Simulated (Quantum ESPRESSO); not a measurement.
# Monolayer InSe: surface electronic structure, part 2 of 6

Aim: the bands that angle-resolved photoemission would see on monolayer InSe, and the vacuum level.

From the literature, measured:
- Spin–orbit splitting, v1 (±3/2) to v1 (±1/2) splitting at Gamma: 400 meV (micro-ARPES; exfoliated monolayer under graphene; 100 K; Graphene-covered monolayer; splitting between valence subbands, may include more than pure spin-orbit coupling; large uncertainty). “Indirect to direct gap crossover in two-dimensional InSe revealed by ARPES”, 2019, arxiv:1901.06943.

Quantum ESPRESSO 7.5; DFT, PBEsol, plane waves, ultrasoft GBRV pseudopotentials, scalar-relativistic (the session's first sound run).

So far, gap on the k-mesh (eV): step 2 (the crystal that the slab is cut from) 0.323.

### Step 3. Relaxation

System of this step: InSe. The cell holds 4 atoms: 2 Se and 2 In. Its edges and angles: a = 4.000 Å, b = 4.000 Å, c = 20.358 Å, α = 90.0°, β = 90.0°, γ = 120.0°. It derives from InSe. How the cell was made: sheets cut from a layered crystal; 1 sheet. Regions: L1, 1 atom (1 Se); L2, 1 atom (1 In); L3, 1 atom (1 In); rest, 1 atom (1 Se). Vacuum lies along c.

The cut or typed positions aren't at rest, and spectra shift with geometry, so the relaxation comes first. A dispersion term is on.

File relax.in:

```
&control
  calculation = 'relax'
  prefix = 'pes'
  outdir = './tmp'
  pseudo_dir = './pp'
  tprnfor = .true.
  nstep = 45
  forc_conv_thr = 0.00117
/
&system
  ibrav = 0
  nat = 4
  ntyp = 2
  ecutwfc = 40.0
  ecutrho = 200.0
  occupations = 'smearing'
  nbnd = 27
  smearing = 'fd'
  degauss = 0.00147
  vdw_corr = 'dft-d3'
  dftd3_version = 4
/
&electrons
  conv_thr = 2.4e-08
  mixing_beta = 0.3
  electron_maxstep = 120
  mixing_mode = 'local-TF'
/
&ions
/
ATOMIC_SPECIES
Se 78.9710 se_pbesol_v1.uspp.F.UPF
In 114.8180 in_pbesol_v1.4.uspp.F.UPF
CELL_PARAMETERS angstrom
 4.000000000 0.000000000 0.000000000
 -2.000000000 3.464101615 0.000000000
 0.000000000 0.000000000 20.357712000
ATOMIC_POSITIONS crystal
Se 0.333333333 0.666666667 0.631589247
In 0.666666667 0.333333333 0.569360054
In 0.666666667 0.333333333 0.430805780
Se 0.333333333 0.666666667 0.368410753
K_POINTS automatic
6 6 1 0 0 0
```

Command:

```
$ OMP_NUM_THREADS=1 mpirun -n 4 pw.x -nk 4 -in relax.in > relax.out
```

What it wrote:

```text
[banner, memory and clock lines left out]
Program PWSCF v.7.5 starts

          URL

     Message from routine setup:
     using ibrav=0 with symmetry is DISCOURAGED, use correct ibrav instead

     G-vector sticks info

     bravais-lattice index     =            0
     lattice parameter (alat)  =       7.5589  a.u.
     unit-cell volume          =    1903.6021 (a.u.)^3
     number of atoms/cell      =            4
     number of atomic types    =            2
     number of electrons       =        38.00
     number of Kohn-Sham states=           27
     kinetic-energy cutoff     =      40.0000  Ry
     charge density cutoff     =     200.0000  Ry
     scf convergence threshold =      2.4E-08
     mixing beta               =       0.3000
     number of iterations used =            8  local-TF  mixing
     energy convergence thresh.=      1.0E-04
     force convergence thresh. =      1.2E-03
     Exchange-correlation= SLA  PW   PSX  PSC
                           (   1   4  10   8   0   0   0)
     nstep                     =           45

     celldm(1)=   7.558904  celldm(2)=   0.000000  celldm(3)=   0.000000
     celldm(4)=   0.000000  celldm(5)=   0.000000  celldm(6)=   0.000000

     crystal axes: (cart. coord. in units of alat)
               a(1) = (   1.000000   0.000000   0.000000 )
               a(2) = (  -0.500000   0.866025   0.000000 )
               a(3) = (   0.000000   0.000000   5.089428 )

     reciprocal axes: (cart. coord. in units 2 pi/alat)
               b(1) = (  1.000000  0.577350 -0.000000 )
               b(2) = (  0.000000  1.154701  0.000000 )
               b(3) = (  0.000000 -0.000000  0.196486 )

     PseudoPot. # 1 for Se read from file:
     ./pp/se_pbesol_v1.uspp.F.UPF
     Pseudo is Ultrasoft + core correction, Zval =  6.0
     Generated by new atomic code, or converted to UPF format
     Using radial grid of  877 points,  6 beta functions with:
                l(1) =   0
                l(2) =   0
                l(3) =   1
                l(4) =   1
                l(5) =   2
                l(6) =   2
     Q(r) pseudized with  8 coefficients,  rinner =    1.300   1.300   1.300
                                                       1.300   1.300

     PseudoPot. # 2 for In read from file:
     ./pp/in_pbesol_v1.4.uspp.F.UPF
     Pseudo is Ultrasoft + core correction, Zval = 13.0
     Generated by new atomic code, or converted to UPF format
     Using radial grid of  889 points,  6 beta functions with:
                l(1) =   0
                l(2) =   0
                l(3) =   1
                l(4) =   1
                l(5) =   2
                l(6) =   2
     Q(r) pseudized with  6 coefficients,  rinner =    1.400   1.400   1.400
                                                       1.400   1.400

     atomic species   valence    mass     pseudopotential
     Se                6.00    78.97100     Se( 1.00)
     In               13.00   114.81800     In( 1.00)

      6 Sym. Ops. (no inversion) found

   Cartesian axes

     site n.     atom                  positions (alat units)
         1        Se     tau(   1) = (  -0.0000000   0.5773503   3.2144280  )
         2        In     tau(   2) = (   0.5000000   0.2886751   2.8977170  )
         3        In     tau(   3) = (   0.5000000   0.2886751   2.1925550  )
         4        Se     tau(   4) = (  -0.0000000   0.5773503   1.8750000  )

     DFT-D3 Dispersion Correction (3-body terms):
       Reference C6 values for interpolation:

         atom   Coordination number   C6
         Se         0.000           427.35
         Se         0.990           427.57
         Se         1.981           421.05
         In         0.000          1515.48
         In         0.963          1357.98
         In         1.938           855.83
         In         2.935           621.66

       Values used:

         atom   Coordination number  R0_AB[au]  C6      C8
         Se         3.013            3.332    421.05  29958.36
         In         4.469            4.027    621.66  91928.85
         In         4.468            4.027    621.66  91928.85
         Se         3.011            3.332    421.05  29958.36

         Molecular C6 ( Ry / a.u.^6 ) =      8254.71

     number of k points=     7  Fermi-Dirac smearing, width (Ry)=  0.0015
                       cart. coord. in units 2pi/alat
        k(    1) = (   0.0000000   0.0000000   0.0000000), wk =   0.0555556
        k(    2) = (   0.0000000   0.1924501   0.0000000), wk =   0.3333333
        k(    3) = (   0.0000000   0.3849002   0.0000000), wk =   0.3333333
        k(    4) = (   0.0000000  -0.5773503   0.0000000), wk =   0.1666667
        k(    5) = (   0.1666667   0.2886751   0.0000000), wk =   0.3333333
        k(    6) = (   0.1666667   0.4811252   0.0000000), wk =   0.6666667
        k(    7) = (   0.3333333   0.5773503   0.0000000), wk =   0.1111111

     Dense  grid:    90569 G-vectors     FFT dimensions: (  36,  36, 180)

     Smooth grid:    65075 G-vectors     FFT dimensions: (  32,  32, 160)

     Initial potential from superposition of free atoms

     starting charge      34.9999, renormalised to      38.0000

     negative rho (up, down):  3.316E-04 0.000E+00
     Starting wfcs are   26 randomized atomic wfcs +    1 random wfcs

     per-process dynamical memory:    75.3 Mb

     Self-consistent Calculation

     iteration #  1     ecut=    40.00 Ry     beta= 0.30
     Davidson diagonalization with overlap
     ethr =  1.00E-02,  avg # of iterations =  6.1

     negative rho (up, down):  1.283E-05 0.000E+00

     total energy              =    -353.80907693 Ry
     estimated scf accuracy    <       4.18441395 Ry

     iteration #  2     ecut=    40.00 Ry     beta= 0.30
     Davidson diagonalization with overlap
     ethr =  1.00E-02,  avg # of iterations =  1.0

     negative rho (up, down):  4.751E-06 0.000E+00

     total energy              =    -352.81368276 Ry
     estimated scf accuracy    <       2.05418123 Ry

     iteration #  3     ecut=    40.00 Ry     beta= 0.30
     Davidson diagonalization with overlap
     ethr =  5.41E-03,  avg # of iterations =  2.0

     negative rho (up, down):  6.163E-06 0.000E+00

     total energy              =    -353.16469740 Ry
     estimated scf accuracy    <       0.07694370 Ry

     iteration #  4     ecut=    40.00 Ry     beta= 0.30
     Davidson diagonalization with overlap
     ethr =  2.02E-04,  avg # of iterations =  7.7

     negative rho (up, down):  3.071E-06 0.000E+00

     total energy              =    -353.16814451 Ry
     estimated scf accuracy    <       0.02111944 Ry

[...]
k = 0.3333 0.5774 0.0000 (  8094 PWs)   bands (ev):

[...]
6.2985   6.3683   6.7924

     the Fermi energy is    -0.0674 ev

!    total energy              =    -353.17244360 Ry
[...]
smearing contrib. (-TS)   =      -0.00000000 Ry
     internal energy E=F+TS    =    -353.17244360 Ry

     The total energy is F=E-TS. E is the sum of the following terms:
     one-electron contribution =   -1158.78817872 Ry
     hartree contribution      =     594.49504192 Ry
     xc contribution           =    -133.58222963 Ry
     ewald contribution        =     344.76151358 Ry
     DFT-D3 Dispersion         =      -0.05859075 Ry

     convergence has been achieved in  11 iterations

[...]
Forces acting on atoms (cartesian axes, Ry/au):

     atom    1 type  1   force =     0.00000000    0.00000000   -0.00260872
     atom    2 type  2   force =     0.00000000    0.00000000    0.00147976
     atom    3 type  2   force =     0.00000000    0.00000000   -0.00124798
     atom    4 type  1   force =     0.00000000    0.00000000    0.00237694

     Total force =     0.004025     Total SCF correction =     0.000017
     Energy error            =      5.6E-05 Ry
     Gradient error          =      2.6E-03 Ry/Bohr

     number of scf cycles    =   7
     number of bfgs steps    =   6

     energy             old  =    -353.1723879398 Ry
     energy             new  =    -353.1724435992 Ry

     CASE: energy            _new < energy            _old

     new trust radius        =       0.0162048124 bohr
     new conv_thr            =       0.0000000002 Ry

ATOMIC_POSITIONS (crystal)
Se               0.3333333330        0.6666666670        0.6303731162
In               0.6666666670        0.3333333330        0.5677155025
In               0.6666666670        0.3333333330        0.4323481503
Se               0.3333333330        0.6666666670        0.3697290650

     XML data file
     NEW-OLD atomic charge density approx. for the potential

[...]
per-process dynamical memory:    80.3 Mb

     Self-consistent Calculation

[...]
total energy              =    -353.17248730 Ry
[...]
iteration #  4     ecut=    40.00 Ry     beta= 0.30
     Davidson diagonalization with overlap
     ethr =  4.90E-09,  avg # of iterations =  5.0

[...]
total energy              =    -353.17248881 Ry
     estimated scf accuracy    <       0.00000112 Ry

     iteration #  5     ecut=    40.00 Ry     beta= 0.30
     Davidson diagonalization with overlap
     ethr =  2.95E-09,  avg # of iterations =  1.4

     negative rho (up, down):  2.587E-04 0.000E+00

     total energy              =    -353.17248880 Ry
     estimated scf accuracy    <       0.00000042 Ry

     iteration #  6     ecut=    40.00 Ry     beta= 0.30
     Davidson diagonalization with overlap
     ethr =  1.10E-09,  avg # of iterations =  1.7

     negative rho (up, down):  2.847E-04 0.000E+00

     total energy              =    -353.17248881 Ry
     estimated scf accuracy    <       0.00000018 Ry

     iteration #  7     ecut=    40.00 Ry     beta= 0.30
     Davidson diagonalization with overlap
     ethr =  4.62E-10,  avg # of iterations =  1.7

     negative rho (up, down):  2.976E-04 0.000E+00

     total energy              =    -353.17248881 Ry
     estimated scf accuracy    <       0.00000006 Ry

     iteration #  8     ecut=    40.00 Ry     beta= 0.30
     Davidson diagonalization with overlap
     ethr =  1.69E-10,  avg # of iterations =  1.9

     negative rho (up, down):  3.331E-04 0.000E+00

     total energy              =    -353.17248879 Ry
     estimated scf accuracy    <       0.00000003 Ry

     iteration #  9     ecut=    40.00 Ry     beta= 0.30
     Davidson diagonalization with overlap
     ethr =  8.49E-11,  avg # of iterations =  2.0

     negative rho (up, down):  3.486E-04 0.000E+00

     total energy              =    -353.17248878 Ry
     estimated scf accuracy    <          4.3E-09 Ry

     iteration # 10     ecut=    40.00 Ry     beta= 0.30
     Davidson diagonalization with overlap
     ethr =  1.14E-11,  avg # of iterations =  3.4

     negative rho (up, down):  3.541E-04 0.000E+00

     total energy              =    -353.17248877 Ry
     estimated scf accuracy    <          9.1E-10 Ry

     iteration # 11     ecut=    40.00 Ry     beta= 0.30
     Davidson diagonalization with overlap
     ethr =  2.39E-12,  avg # of iterations =  2.0

     negative rho (up, down):  3.566E-04 0.000E+00

     End of self-consistent calculation

          k = 0.0000 0.0000 0.0000 (  8171 PWs)   bands (ev):

[...]
4.4255   5.0752   5.1984

          k = 0.0000 0.1925 0.0000 (  8167 PWs)   bands (ev):

[...]
4.5765   4.8360   5.5351

          k = 0.0000 0.3849 0.0000 (  8127 PWs)   bands (ev):

[...]
5.3937   5.4744   6.2030

          k = 0.0000-0.5774 0.0000 (  8118 PWs)   bands (ev):

[...]
5.8823   6.3505   6.7737

          k = 0.1667 0.2887 0.0000 (  8143 PWs)   bands (ev):

[...]
-14.7849 -14.6388 -13.1977 -13.0769  -6.5360  -5.1295  -3.7191  -2.9743
    -2.9231  -2.6812  -1.3941   1.8927   2.0423   3.0760   3.9868   4.0275
     4.6130   5.2859   5.6405

          k = 0.1667 0.4811 0.0000 (  8112 PWs)   bands (ev):

   -15.3932 -15.2843 -15.2196 -15.0835 -14.9860 -14.9118 -14.9091 -14.8350
   -14.7920 -14.6059 -12.7116 -12.6223  -6.7943  -5.9489  -3.9459  -3.4281
    -3.3698  -2.7044  -2.0160   1.4779   1.7332   3.0254   3.6675   4.0848
     5.3521   6.2722   6.3132

          k = 0.3333 0.5774 0.0000 (  8094 PWs)   bands (ev):

   -15.4045 -15.3020 -15.2180 -15.0961 -14.9700 -14.9251 -14.9107 -14.8156
   -14.8106 -14.5993 -12.5343 -12.4586  -6.7918  -5.9929  -4.4782  -4.1324
    -3.0613  -2.5662  -2.3911   1.2541   1.9695   2.7863   3.7854   5.2257
     6.3277   6.3529   6.7913

     the Fermi energy is    -0.0703 ev

!    total energy              =    -353.17248876 Ry
     estimated scf accuracy    <          1.5E-10 Ry
     smearing contrib. (-TS)   =      -0.00000000 Ry
     internal energy E=F+TS    =    -353.17248876 Ry

     The total energy is F=E-TS. E is the sum of the following terms:
     one-electron contribution =   -1161.13940539 Ry
     hartree contribution      =     595.66927120 Ry
     xc contribution           =    -133.58890121 Ry
     ewald contribution        =     345.94522124 Ry
     DFT-D3 Dispersion         =      -0.05867460 Ry

     convergence has been achieved in  11 iterations

     negative rho (up, down):  3.566E-04 0.000E+00

     Forces acting on atoms (cartesian axes, Ry/au):

     atom    1 type  1   force =     0.00000000    0.00000000   -0.00084049
     atom    2 type  2   force =     0.00000000   -0.00000000    0.00063803
     atom    3 type  2   force =     0.00000000    0.00000000   -0.00043102
     atom    4 type  1   force =     0.00000000    0.00000000    0.00063348

     Total force =     0.001304     Total SCF correction =     0.000021
     Energy error            =      4.5E-05 Ry
     Gradient error          =      8.4E-04 Ry/Bohr

     bfgs converged in   8 scf cycles and   7 bfgs steps
     (criteria: energy <  1.0E-04 Ry, force <  1.2E-03 Ry/Bohr)

     End of BFGS Geometry Optimization

     Final energy             =    -353.1724887611 Ry

     File ./tmp/pes.bfgs deleted, as requested
Begin final coordinates

ATOMIC_POSITIONS (crystal)
Se               0.3333333330        0.6666666670        0.6303731162
In               0.6666666670        0.3333333330        0.5677155025
In               0.6666666670        0.3333333330        0.4323481503
Se               0.3333333330        0.6666666670        0.3697290650
End final coordinates

     XML data file, charge density, pseudopotentials, collected wavefunctions

                                        0.00s GPU  (     696 calls)
```

Elapsed: 1.9 min, on 4 MPI ranks of Intel Xeon Platinum 8488C (Sapphire Rapids), shared host; 7.7 min of CPU time.

Relaxation path:

| step | energy less that of the first step (eV) | largest force (eV/Å) |
| --- | --- | --- |
| 1 | 0.0000 | 0.3519 |
| 2 | -0.0040 | 0.2356 |
| 3 | -0.0067 | 0.1201 |
| 4 | -0.0084 | 0.1145 |
| 5 | -0.0090 | 0.1090 |
| 6 | -0.0096 | 0.0945 |
| 7 | -0.0103 | 0.0671 |
| 8 | -0.0110 | 0.0216 |

The atoms that moved most (Å):

| atom | dx | dy | dz | length |
| --- | --- | --- | --- | --- |
| In2 | 0.000 | 0.000 | -0.033 | 0.033 |
| In3 | 0.000 | 0.000 | 0.031 | 0.031 |
| Se4 | 0.000 | 0.000 | 0.027 | 0.027 |
| Se1 | 0.000 | 0.000 | -0.025 | 0.025 |

The relaxed structure:

```cif
data_structure
_symmetry_space_group_name_H-M 'P 1'
_symmetry_Int_Tables_number 1
_cell_length_a 4.0000
_cell_length_b 4.0000
_cell_length_c 20.3577
_cell_angle_alpha 90.000
_cell_angle_beta 90.000
_cell_angle_gamma 120.000
_cell_volume 282.08
loop_
_atom_site_label
_atom_site_type_symbol
_atom_site_fract_x
_atom_site_fract_y
_atom_site_fract_z
_atom_site_occupancy
Se1 Se 0.33333 0.66667 0.63037 1
In2 In 0.66667 0.33333 0.56772 1
In3 In 0.66667 0.33333 0.43235 1
Se4 Se 0.33333 0.66667 0.36973 1
```

Numbers from this step:

| Item | Value |
| --- | --- |
| free energy | -4805.1565 eV |
| Fermi energy | -0.07025 eV |
| gap on the k-mesh | 1.607 eV |

The relaxation ends 2.7 meV an atom lower, with a largest force of 0.022 eV/Å.

(Part 2 of 6 ends here.)

[Logs are printed without paths, hosts, clocks, repeated set-up lines and the standing remarks that a program may print on its own settings, such as how far it seeks lower states.]

[Hosts, paths, dates, database ids (printed as entryN), source tags and the programs' standing remarks are cut or masked in the printed files.]

[Maps of the electrostatic potential energy from the unnamed code leave out the sawtooth potential of an applied field or a dipole correction, so their vacuum need not be flat; work functions include it.]
